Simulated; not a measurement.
In doubt: masses and optical values from hybrid runs of this build are listed as unsure (in some of the runs), which bears on the screening that GW takes from such a start.

KNbO3 (Amm2), computed twice by G0W0.

It takes space group Amm2 (No. 38, orthorhombic). The conventional cell has a = 3.971 Å, b = 5.697 Å, c = 5.720 Å, α = 90.00°, β = 90.00°, γ = 90.00°. Nearest to K lie 12 O at 2.73 to 2.99 Å. Nearest to Nb lie 6 O at 1.88 to 2.16 Å. O has 2 Nb at 1.99 Å and 4 K at 2.73 to 2.99 Å nearest. O has 2 Nb at 1.88 to 2.16 Å and 4 K at 2.78 to 2.89 Å nearest. Farther neighbours and most contacts between anions are not listed.

```cif
data_structure
_symmetry_space_group_name_H-M 'P 1'
_symmetry_Int_Tables_number 1
_cell_length_a 3.9710
_cell_length_b 4.0365
_cell_length_c 4.0365
_cell_angle_alpha 89.769
_cell_angle_beta 90.000
_cell_angle_gamma 90.000
_cell_volume 64.70
loop_
_atom_site_label
_atom_site_type_symbol
_atom_site_fract_x
_atom_site_fract_y
_atom_site_fract_z
_atom_site_occupancy
K1 K 0.50000 0.51090 0.51090 1
Nb2 Nb 0.00000 0.99975 0.99975 1
O3 O 0.50000 0.03340 0.03340 1
O4 O 0.00000 0.53479 0.02917 1
O5 O 0.00000 0.02917 0.53479 1
```

Geometry: measured cell, ions relaxed with LDA. The runs that relaxed it are not among those shown. PAW set soft_2, made with PBE.

The first (start HSE06, 4×4×4 mesh, 512 empty bands, screening to 230 eV; 1 × NVIDIA H100 80GB HBM3 (shared by 6 runs) with 3 threads of AMD EPYC 7R13 (Zen 3), shared host) gave, on its mesh: starting gap 3.34 eV, G0W0 gap 3.83 eV, RPA ε∞ (mean) 4.01, 66 s.

The second gave: starting gap 1.96 eV, G0W0 gap 3.42 eV, RPA ε∞ (mean) 5.29, 36 s.

Question: What was changed in the input? Choose among start, files, mesh, bands and cutoff, frequency model or another key.

Changed: start from HSE06 to LDA and frequency model from contour deformation to plasmon pole. A jump of this size in the start, with ε∞ moving the other way, marks another functional. Other changes could give like numbers; this is the one that was made.

Limits: not at the basis limit; no spin-orbit coupling; coarse k mesh.

[Paths, hosts, dates, memory and timing lines, banners, echoed tables and standing remarks are left out of the program output.]

[Logs are printed without paths, hosts, clocks, repeated set-up lines and the standing remarks that a program may print on its own settings, such as how far it seeks lower states.]

[Runs of the session that timed out or met a known fault of the program may be left out.]

[Cells called generated may have been cut or substituted from an entry of the Crystallography Open Database or the Materials Project.]

[Hosts, paths, dates, database ids (printed as entryN), source tags and the programs' standing remarks are cut or masked in the printed files.]
